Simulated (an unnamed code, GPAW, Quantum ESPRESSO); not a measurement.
# The (001) face of SrAlSi (slab Sr3Al4Si4): surface electronic structure, part 6 of 7

Wanted: the bands by layer, the work function or ionisation potential, and valence spectra of the (001) face of SrAlSi (slab Sr3Al4Si4).

unnamed code, Quantum ESPRESSO 7.5 and GPAW 26.7.0; DFT, LDA, plane-wave PAW, default files, scalar-relativistic (the session's first sound run).

So far, work function, upper face (eV): step 3 (relaxing the atoms, LDA) 4.77; step 4 (bands by layer, LDA) 4.77; step 6 (Quantum ESPRESSO: planar potential) 4.78.

## (8) Quantum ESPRESSO: bands

Level of this step: DFT, LDA, plane waves, ultrasoft GBRV pseudopotentials, scalar-relativistic (Quantum ESPRESSO).

The bands are solved at chosen points on the fixed potential, and their plane-wave coefficients give each state's share by layer.

Contents of bands.in:

```
&control
  calculation = 'bands'
  prefix = 'pes'
  outdir = './tmp'
  pseudo_dir = './pp'
  verbosity = 'high'
/
&system
  ibrav = 0
  nat = 11
  ntyp = 3
  ecutwfc = 40.0
  ecutrho = 200.0
  occupations = 'smearing'
  nbnd = 44
  smearing = 'fd'
  degauss = 0.00367
/
&electrons
  conv_thr = 6.6e-08
  mixing_beta = 0.3
  electron_maxstep = 120
  mixing_mode = 'local-TF'
  diago_full_acc = .true.
/
ATOMIC_SPECIES
Al 26.9815 al_lda_v1.uspp.F.UPF
Si 28.0850 si_lda_v1.uspp.F.UPF
Sr 87.6200 sr_lda_v1.uspp.F.UPF
CELL_PARAMETERS angstrom
 4.249780218 0.000000000 0.000000000
 -2.124890109 3.680417629 0.000000000
 0.000000000 0.000000000 28.338488270
ATOMIC_POSITIONS crystal
Al 0.333333333 0.666666667 0.752748159
Si 0.666666667 0.333333333 0.742464739
Sr 0.000000000 0.000000000 0.668280320
Al 0.333333333 0.666666667 0.584328706
Si 0.666666667 0.333333333 0.584328706
Sr 0.000000000 0.000000000 0.500000000
Al 0.333333333 0.666666667 0.415671294
Si 0.666666667 0.333333333 0.415671294
Sr 0.000000000 0.000000000 0.331719680
Al 0.333333333 0.666666667 0.247251841
Si 0.666666667 0.333333333 0.257535261
K_POINTS crystal
38
 0.33333333 0.33333333 0.00000000 1
 0.31250000 0.31250000 0.00000000 1
 0.29166667 0.29166667 0.00000000 1
 0.27083333 0.27083333 0.00000000 1
 0.25000000 0.25000000 0.00000000 1
 0.22916667 0.22916667 0.00000000 1
 ! [... 30 more points ...]
 0.37500000 0.25000000 0.00000000 1
 0.35416667 0.29166667 0.00000000 1
```

Command:

```console
> OMP_NUM_THREADS=1 mpirun -n 4 pw.x -nk 4 -in bands.in > bands.out
```

Output:

```text
[banner, memory and clock lines left out]
Program PWSCF v.7.5 starts

          URL

     Atomic positions and unit cell read from directory:
     ./tmp/pes.save/

     Message from routine setup:
     using ibrav=0 with symmetry is DISCOURAGED, use correct ibrav instead

     G-vector sticks info

     bravais-lattice index     =            0
     lattice parameter (alat)  =       8.0309  a.u.
     unit-cell volume          =    2991.1408 (a.u.)^3
     number of atoms/cell      =           11
     number of atomic types    =            3
     number of electrons       =        58.00
     number of Kohn-Sham states=           44
     kinetic-energy cutoff     =      40.0000  Ry
     charge density cutoff     =     200.0000  Ry
     Exchange-correlation= SLA  PZ   NOGX NOGC
                           (   1   1   0   0   0   0   0)

     celldm(1)=   8.030921  celldm(2)=   0.000000  celldm(3)=   0.000000
     celldm(4)=   0.000000  celldm(5)=   0.000000  celldm(6)=   0.000000

     crystal axes: (cart. coord. in units of alat)
               a(1) = (   1.000000   0.000000   0.000000 )
               a(2) = (  -0.500000   0.866025   0.000000 )
               a(3) = (   0.000000   0.000000   6.668224 )

     reciprocal axes: (cart. coord. in units 2 pi/alat)
               b(1) = (  1.000000  0.577350 -0.000000 )
               b(2) = (  0.000000  1.154701  0.000000 )
               b(3) = (  0.000000 -0.000000  0.149965 )

     PseudoPot. # 1 for Al read from file:
     ./pp/al_lda_v1.uspp.F.UPF
     Pseudo is Ultrasoft + core correction, Zval =  3.0
     Generated by new atomic code, or converted to UPF format
     Using radial grid of  893 points,  3 beta functions with:
                l(1) =   0
                l(2) =   1
                l(3) =   2
     Q(r) pseudized with  8 coefficients,  rinner =    0.900   0.900   0.900
                                                       0.900   0.900

     PseudoPot. # 2 for Si read from file:
     ./pp/si_lda_v1.uspp.F.UPF
     Pseudo is Ultrasoft + core correction, Zval =  4.0
     Generated by new atomic code, or converted to UPF format
     Using radial grid of  899 points,  6 beta functions with:
                l(1) =   0
                l(2) =   0
                l(3) =   1
                l(4) =   1
                l(5) =   2
                l(6) =   2
     Q(r) pseudized with  8 coefficients,  rinner =    0.900   0.900   0.900
                                                       0.900   0.900

     PseudoPot. # 3 for Sr read from file:
     ./pp/sr_lda_v1.uspp.F.UPF
     Pseudo is Ultrasoft + core correction, Zval = 10.0
     Generated by new atomic code, or converted to UPF format
     Using radial grid of  883 points,  6 beta functions with:
                l(1) =   0
                l(2) =   0
                l(3) =   1
                l(4) =   1
                l(5) =   2
                l(6) =   2
     Q(r) pseudized with  6 coefficients,  rinner =    1.400   1.400   1.400
                                                       1.400   1.400

     atomic species   valence    mass     pseudopotential
     Al                3.00    26.98150     Al( 1.00)
     Si                4.00    28.08500     Si( 1.00)
     Sr               10.00    87.62000     Sr( 1.00)

     12 Sym. Ops. (no inversion) found

                                    s                        frac. trans.

      isym =  1     identity

 cryst.   s( 1) = (     1          0          0      )
                  (     0          1          0      )
                  (     0          0          1      )

 cart.    s( 1) = (  1.0000000  0.0000000  0.0000000 )
                  (  0.0000000  1.0000000  0.0000000 )
                  (  0.0000000  0.0000000  1.0000000 )

      isym =  2     180 deg rotation - cart. axis [0,1,0]

 cryst.   s( 2) = (    -1          0          0      )
                  (     1          1          0      )
                  (     0          0         -1      )

 cart.    s( 2) = ( -1.0000000  0.0000000  0.0000000 )
                  (  0.0000000  1.0000000  0.0000000 )
                  (  0.0000000  0.0000000 -1.0000000 )

      isym =  3     120 deg rotation - cryst. axis [0,0,1]

 cryst.   s( 3) = (     0          1          0      )
                  (    -1         -1          0      )
                  (     0          0          1      )

 cart.    s( 3) = ( -0.5000000 -0.8660254  0.0000000 )
                  (  0.8660254 -0.5000000  0.0000000 )
                  (  0.0000000  0.0000000  1.0000000 )

      isym =  4     120 deg rotation - cryst. axis [0,0,-1]

 cryst.   s( 4) = (    -1         -1          0      )
                  (     1          0          0      )
                  (     0          0          1      )

 cart.    s( 4) = ( -0.5000000  0.8660254  0.0000000 )
                  ( -0.8660254 -0.5000000  0.0000000 )
                  (  0.0000000  0.0000000  1.0000000 )

      isym =  5     180 deg rotation - cryst. axis [1,-1,0]

 cryst.   s( 5) = (     0         -1          0      )
[...]
cart.    s( 5) = (  0.5000000 -0.8660254  0.0000000 )
[...]
isym =  6     180 deg rotation - cryst. axis [2,1,0]

 cryst.   s( 6) = (     1          1          0      )
[...]
cart.    s( 6) = (  0.5000000  0.8660254  0.0000000 )
[...]
isym =  7     inv. 180 deg rotation - cart. axis [0,0,1]

 cryst.   s( 7) = (     1          0          0      )
[...]
cart.    s( 7) = (  1.0000000  0.0000000  0.0000000 )
[...]
isym =  8     inv. 180 deg rotation - cart. axis [1,0,0]

 cryst.   s( 8) = (    -1          0          0      )
[...]
cart.    s( 8) = ( -1.0000000  0.0000000  0.0000000 )
[...]
isym =  9     inv.  60 deg rotation - cryst. axis [0,0,1]

 cryst.   s( 9) = (    -1         -1          0      )
[...]
cart.    s( 9) = ( -0.5000000  0.8660254  0.0000000 )
[...]
isym = 10     inv.  60 deg rotation - cryst. axis [0,0,-1]

 cryst.   s(10) = (     0          1          0      )
[...]
cart.    s(10) = ( -0.5000000 -0.8660254  0.0000000 )
[...]
isym = 11     inv. 180 deg rotation - cryst. axis [0,1,0]

 cryst.   s(11) = (     1          1          0      )
                  (     0         -1          0      )
                  (     0          0          1      )

 cart.    s(11) = (  0.5000000  0.8660254  0.0000000 )
                  (  0.8660254 -0.5000000  0.0000000 )
                  (  0.0000000  0.0000000  1.0000000 )

[...]
k(    9) = (   0.1666667   0.2886751   0.0000000), wk =   0.0526316
        k(   10) = (   0.1458333   0.2525907   0.0000000), wk =   0.0526316
        k(   11) = (   0.1250000   0.2165064   0.0000000), wk =   0.0526316
        k(   12) = (   0.1041667   0.1804220   0.0000000), wk =   0.0526316
        k(   13) = (   0.0833333   0.1443376   0.0000000), wk =   0.0526316
        k(   14) = (   0.0625000   0.1082532   0.0000000), wk =   0.0526316
        k(   15) = (   0.0416667   0.0721688   0.0000000), wk =   0.0526316
        k(   16) = (   0.0208333   0.0360844   0.0000000), wk =   0.0526316
[...]
cryst. coord.
[...]
k(   31) = (   0.5000000   0.0000000   0.0000000), wk =   0.0526316
        k(   32) = (   0.4791667   0.0416667   0.0000000), wk =   0.0526316
        k(   33) = (   0.4583333   0.0833333   0.0000000), wk =   0.0526316
        k(   34) = (   0.4375000   0.1250000   0.0000000), wk =   0.0526316
        k(   35) = (   0.4166667   0.1666667   0.0000000), wk =   0.0526316
        k(   36) = (   0.3958333   0.2083333   0.0000000), wk =   0.0526316
        k(   37) = (   0.3750000   0.2500000   0.0000000), wk =   0.0526316
        k(   38) = (   0.3541667   0.2916667   0.0000000), wk =   0.0526316

     Dense  grid:   142585 G-vectors     FFT dimensions: (  40,  40, 243)

     Smooth grid:   102059 G-vectors     FFT dimensions: (  36,  36, 216)

     The potential is recalculated from file :
     ./tmp/pes.save/charge-density

     negative rho (up, down):  2.021E-01 0.000E+00
     Starting wfcs are   71 randomized atomic wfcs

     Band Structure Calculation
     Davidson diagonalization with overlap

     Computing kpt #:     1  of    10 on this pool

     Computing kpt #:     2  of    10 on this pool

     Computing kpt #:     3  of    10 on this pool

     Computing kpt #:     4  of    10 on this pool

     Computing kpt #:     5  of    10 on this pool

     Computing kpt #:     6  of    10 on this pool

     Computing kpt #:     7  of    10 on this pool

     Computing kpt #:     8  of    10 on this pool

     Computing kpt #:     9  of    10 on this pool

     Computing kpt #:    10  of    10 on this pool

     ethr =  1.14E-10,  avg # of iterations = 65.2

     End of band structure calculation

          k = 0.3333 0.5774 0.0000 ( 12780 PWs)   bands (ev):

   -33.1731 -32.9630 -32.9630 -15.3160 -15.2983 -15.2976 -15.1164 -15.1162
   -15.1145 -15.1125 -15.1110 -15.1109  -5.5420  -5.5067  -4.8058  -4.8058
    -3.7189  -3.6681  -3.0000  -3.0000  -1.9941  -1.6487  -0.8688  -0.8305
     0.6262   0.8796   1.3936   1.7286   1.8411   1.8895   2.7939   2.8751
     4.5645   4.6148   5.1272   5.4638   5.5367   5.5532   5.9765   6.0303
     6.2881   6.5238   6.6273   6.7425

          k = 0.3125 0.5413 0.0000 ( 12772 PWs)   bands (ev):

   -33.1732 -32.9631 -32.9631 -15.3163 -15.3095 -15.2847 -15.1262 -15.1260
   -15.1149 -15.1128 -15.0995 -15.0994  -5.5661  -5.5331  -4.8314  -4.8314
    -3.6928  -3.6522  -2.9793  -2.9791  -1.9477  -1.6147  -0.8394  -0.8028
     0.5994   0.8526   1.4018   1.7439   1.8151   1.8738   2.8106   2.9070
     4.5537   4.6074   5.0449   5.4290   5.4748   5.6500   5.9183   6.0340
     6.2290   6.4430   6.4729   6.7353

          k = 0.2917 0.5052 0.0000 ( 12782 PWs)   bands (ev):

   -33.1735 -32.9633 -32.9633 -15.3176 -15.3175 -15.2712 -15.1346 -15.1345
   -15.1161 -15.1140 -15.0853 -15.0852  -5.6405  -5.6170  -4.9115  -4.9114
    -3.6055  -3.5869  -2.9026  -2.9022  -1.8254  -1.5236  -0.7593  -0.7258
     0.5091   0.7742   1.4449   1.7335   1.7429   1.8733   2.8706   3.0081
     4.4014   4.7201   4.9389   5.1879   5.4951   5.7586   5.8284   5.8819
     6.0753   6.3594   6.4819   6.5372

          k = 0.2708 0.4691 0.0000 ( 12804 PWs)   bands (ev):

   -33.1739 -32.9638 -32.9638 -15.3217 -15.3195 -15.2577 -15.1389 -15.1387
[...]
5.8297   6.1822   6.3645   6.5588

          k = 0.2500 0.4330 0.0000 ( 12796 PWs)   bands (ev):

[...]
5.7823   5.9337   6.1526   6.5722

          k = 0.2292 0.3969 0.0000 ( 12806 PWs)   bands (ev):

[...]
5.6893   5.7410   5.9347   6.5241

          k = 0.2083 0.3608 0.0000 ( 12808 PWs)   bands (ev):

[...]
5.5871   5.7107   5.7298   6.3702

          k = 0.1875 0.3248 0.0000 ( 12796 PWs)   bands (ev):

[...]
5.5393   5.6109   5.6837   6.1301

          k = 0.1667 0.2887 0.0000 ( 12782 PWs)   bands (ev):

[...]
5.3803   5.6087   5.6224   5.9460

          k = 0.1458 0.2526 0.0000 ( 12774 PWs)   bands (ev):

[...]
5.2798   5.4705   5.5799   5.8897

          k = 0.1250 0.2165 0.0000 ( 12734 PWs)   bands (ev):

[...]
5.2257   5.4929   5.5181   5.8291

          k = 0.1042 0.1804 0.0000 ( 12718 PWs)   bands (ev):

[...]
5.1710   5.4211   5.5582   5.6050

          k = 0.0833 0.1443 0.0000 ( 12692 PWs)   bands (ev):

[...]
5.0432   5.1617   5.1725   5.3827

          k = 0.0625 0.1083 0.0000 ( 12688 PWs)   bands (ev):

[...]
4.7866   4.9383   4.9453   5.2256

          k = 0.0417 0.0722 0.0000 ( 12685 PWs)   bands (ev):

[...]
4.7401   4.8208   4.8700   5.0963

          k = 0.0208 0.0361 0.0000 ( 12657 PWs)   bands (ev):

[...]
4.7536   4.8377   4.9168   5.0235

[...]
k = 0.5000 0.2887 0.0000 ( 12802 PWs)   bands (ev):

[...]
6.2289   6.4051   6.7217   6.9750

          k = 0.4792 0.3248 0.0000 ( 12798 PWs)   bands (ev):

[...]
6.2354   6.3883   6.7309   6.9368

          k = 0.4583 0.3608 0.0000 ( 12776 PWs)   bands (ev):

[...]
6.3257   6.3364   6.7576   6.8419

          k = 0.4375 0.3969 0.0000 ( 12804 PWs)   bands (ev):

[...]
6.2595   6.4497   6.6510   6.8850

          k = 0.4167 0.4330 0.0000 ( 12800 PWs)   bands (ev):

[...]
6.1794   6.5165   6.5232   7.0080

          k = 0.3958 0.4691 0.0000 ( 12792 PWs)   bands (ev):

[...]
6.1008   6.4532   6.4870   7.0620

          k = 0.3750 0.5052 0.0000 ( 12780 PWs)   bands (ev):

[...]
-3.6663  -3.6627  -2.9694  -2.9691  -1.7830  -1.4938  -0.7327  -0.7036
     0.5672   0.8043   1.3666   1.6938   1.7810   1.9134   2.8027   2.9682
     4.2692   4.6967   4.9201   5.1177   5.4566   5.5927   5.7523   5.9419
     6.0254   6.4155   6.5012   6.9390

          k = 0.3542 0.5413 0.0000 ( 12782 PWs)   bands (ev):

   -33.1732 -32.9631 -32.9631 -15.3163 -15.3106 -15.2839 -15.1273 -15.1271
   -15.1149 -15.1128 -15.0986 -15.0985  -5.5620  -5.5276  -4.8266  -4.8266
    -3.7005  -3.6632  -2.9888  -2.9885  -1.9415  -1.6104  -0.8359  -0.7999
     0.6077   0.8571   1.3905   1.7291   1.8222   1.8878   2.8012   2.9006
     4.5250   4.6060   5.0886   5.3552   5.4945   5.6334   5.9486   6.0009
     6.1326   6.4624   6.5211   6.8656

     XML data file, pseudopotentials, collected wavefunctions

```

A(k,E), total over k along the path and E. Zero: Fermi level.

Values in eV⁻¹, 12 rows by 16 columns, each cell a mean:
```
2.8 3.3 3.8 5.1 5.5 7.3 6.2 7.0 6.8 4.0 2.4 1.0 0.4 0.7 2.7 2.8
0.4 1.2 2.8 3.1 4.7 6.1 7.0 6.5 4.6 3.9 3.4 3.1 2.8 3.3 1.6 0.4
2.1 1.8 1.6 2.6 2.3 1.9 3.0 2.6 2.3 2.4 1.7 2.1 2.4 2.0 2.1 2.1
3.3 3.1 1.8 0.7 0.4 1.0 3.3 2.2 0.8 1.2 2.7 3.0 2.9 3.0 3.0 3.2
2.5 1.9 2.1 2.3 3.1 4.9 5.5 5.6 4.1 3.5 3.9 3.7 3.7 2.8 2.5 2.6
0.9 1.7 3.0 3.4 4.3 4.5 2.3 3.2 4.6 3.3 3.5 4.4 4.4 3.6 1.6 0.8
2.1 2.2 2.9 3.5 3.8 1.8 1.1 1.2 2.8 3.3 1.4 0.8 1.1 2.1 2.3 2.1
2.0 2.0 1.6 2.7 1.7 1.1 1.2 1.2 1.2 2.5 1.8 0.2 0.2 0.3 1.7 2.0
1.4 2.0 2.6 1.0 0.1 0.1 0.1 0.1 0.1 0.4 2.2 2.1 1.5 1.4 1.3 1.3
2.9 2.2 0.8 0.1 0.1 0.0 0.0 0.0 0.0 0.1 0.4 2.0 2.4 2.6 2.8 3.0
1.1 0.4 0.1 0.1 0.0 0.0 0.0 0.0 0.0 0.0 0.1 0.2 0.6 0.6 0.7 1.1
3.0 2.4 1.6 0.3 0.0 0.0 0.0 0.0 0.0 0.0 0.7 1.9 2.2 2.4 2.9 3.0
```
Columns: k along the path (Å⁻¹) from 0 to 2.33; rows upwards: E (eV) from -7.7 to 2.97.

Peaks of A(k,E) at the labelled points: for each region the eleven nearest the zero at most, each over 6 % of that point's highest, and the highest may be left out; weight and spread sum the levels within three half widths or 0.3 eV, so near peaks share levels. Peaks of the spectral function, the first 40 of 93 rows:

| point | weight on | E (eV) | A (1/eV) | weight near the peak | rms spread of levels (eV) |
| --- | --- | --- | --- | --- | --- |
| K | total | -4.08 | 3.588 | 1 | 0 |
| K | total | -3.74 | 3.599 | 1 | 0 |
| K | total | -2.94 | 6.259 | 2 | 0.019 |
| K | total | -1.44 | 3.79 | 2 | 0.127 |
| K | total | -1.2 | 3.903 | 2 | 0.127 |
| K | total | -0.68 | 3.961 | 1 | 0 |
| K | total | -0.24 | 7.481 | 3 | 0.067 |
| K | total | 0.76 | 5.638 | 2 | 0.041 |
| K | total | 2.5 | 6.249 | 2 | 0.025 |
| K | total | 3.04 | 4.091 | 1 | 0 |
| K | top | -4.08 | 0.23 | 0.046 | 0 |
| K | top | -3.72 | 0.337 | 0.08 | 0 |
| K | top | -2.94 | 2.851 | 0.925 | 0.019 |
| K | top | -1.44 | 0.527 | 0.29 | 0.126 |
| K | top | -1.2 | 0.657 | 0.29 | 0.126 |
| K | top | -0.68 | 0.661 | 0.134 | 0 |
| K | top | -0.22 | 3.062 | 1.116 | 0.056 |
| K | top | 0.76 | 2.567 | 0.921 | 0.041 |
| K | top | 2.52 | 1.216 | 0.38 | 0.025 |
| K | middle | -4.08 | 3.128 | 0.908 | 0 |
| K | middle | -3.74 | 2.926 | 0.841 | 0 |
| K | middle | -2.92 | 0.566 | 0.15 | 0.018 |
| K | middle | -1.46 | 2.738 | 1.419 | 0.126 |
| K | middle | -1.2 | 2.589 | 1.419 | 0.126 |
| K | middle | -0.68 | 2.64 | 0.732 | 0 |
| K | middle | -0.36 | 2.368 | 0.768 | 0.058 |
| K | middle | 0.76 | 0.504 | 0.157 | 0.04 |
| K | middle | 2.5 | 3.85 | 1.24 | 0.025 |
| K | middle | 3.04 | 2.341 | 0.594 | 0 |
| Γ | total | -2.1 | 3.519 | 1 | 0 |
| Γ | total | -1.46 | 4.91 | 3 | 0.109 |
| Γ | total | -1.22 | 9.005 | 5 | 0.144 |
| Γ | total | -1.1 | 8.869 | 4 | 0.08 |
| Γ | total | -0.44 | 13.1 | 4 | 0.005 |
| Γ | total | 0.4 | 3.787 | 1 | 0 |
| Γ | total | 1 | 6.557 | 2 | 0.035 |
| Γ | total | 1.42 | 8.82 | 4 | 0.122 |
| Γ | total | 1.82 | 10.45 | 5 | 0.123 |
| Γ | total | 2.64 | 10.87 | 6 | 0.129 |
| Γ | total | 2.88 | 10.29 | 6 | 0.129 |

Levels are drawn here with a half width of 0.1 eV, so heights of A(k,E) don't compare between steps with other widths.

[end of part 6 of 7]

[Logs are printed without paths, hosts, clocks, repeated set-up lines and the standing remarks that a program may print on its own settings, such as how far it seeks lower states.]

[Hosts, paths, dates, database ids (printed as entryN), source tags and the programs' standing remarks are cut or masked in the printed files.]

[Maps of the electrostatic potential energy from the unnamed code leave out the sawtooth potential of an applied field or a dipole correction, so their vacuum need not be flat; work functions include it.]
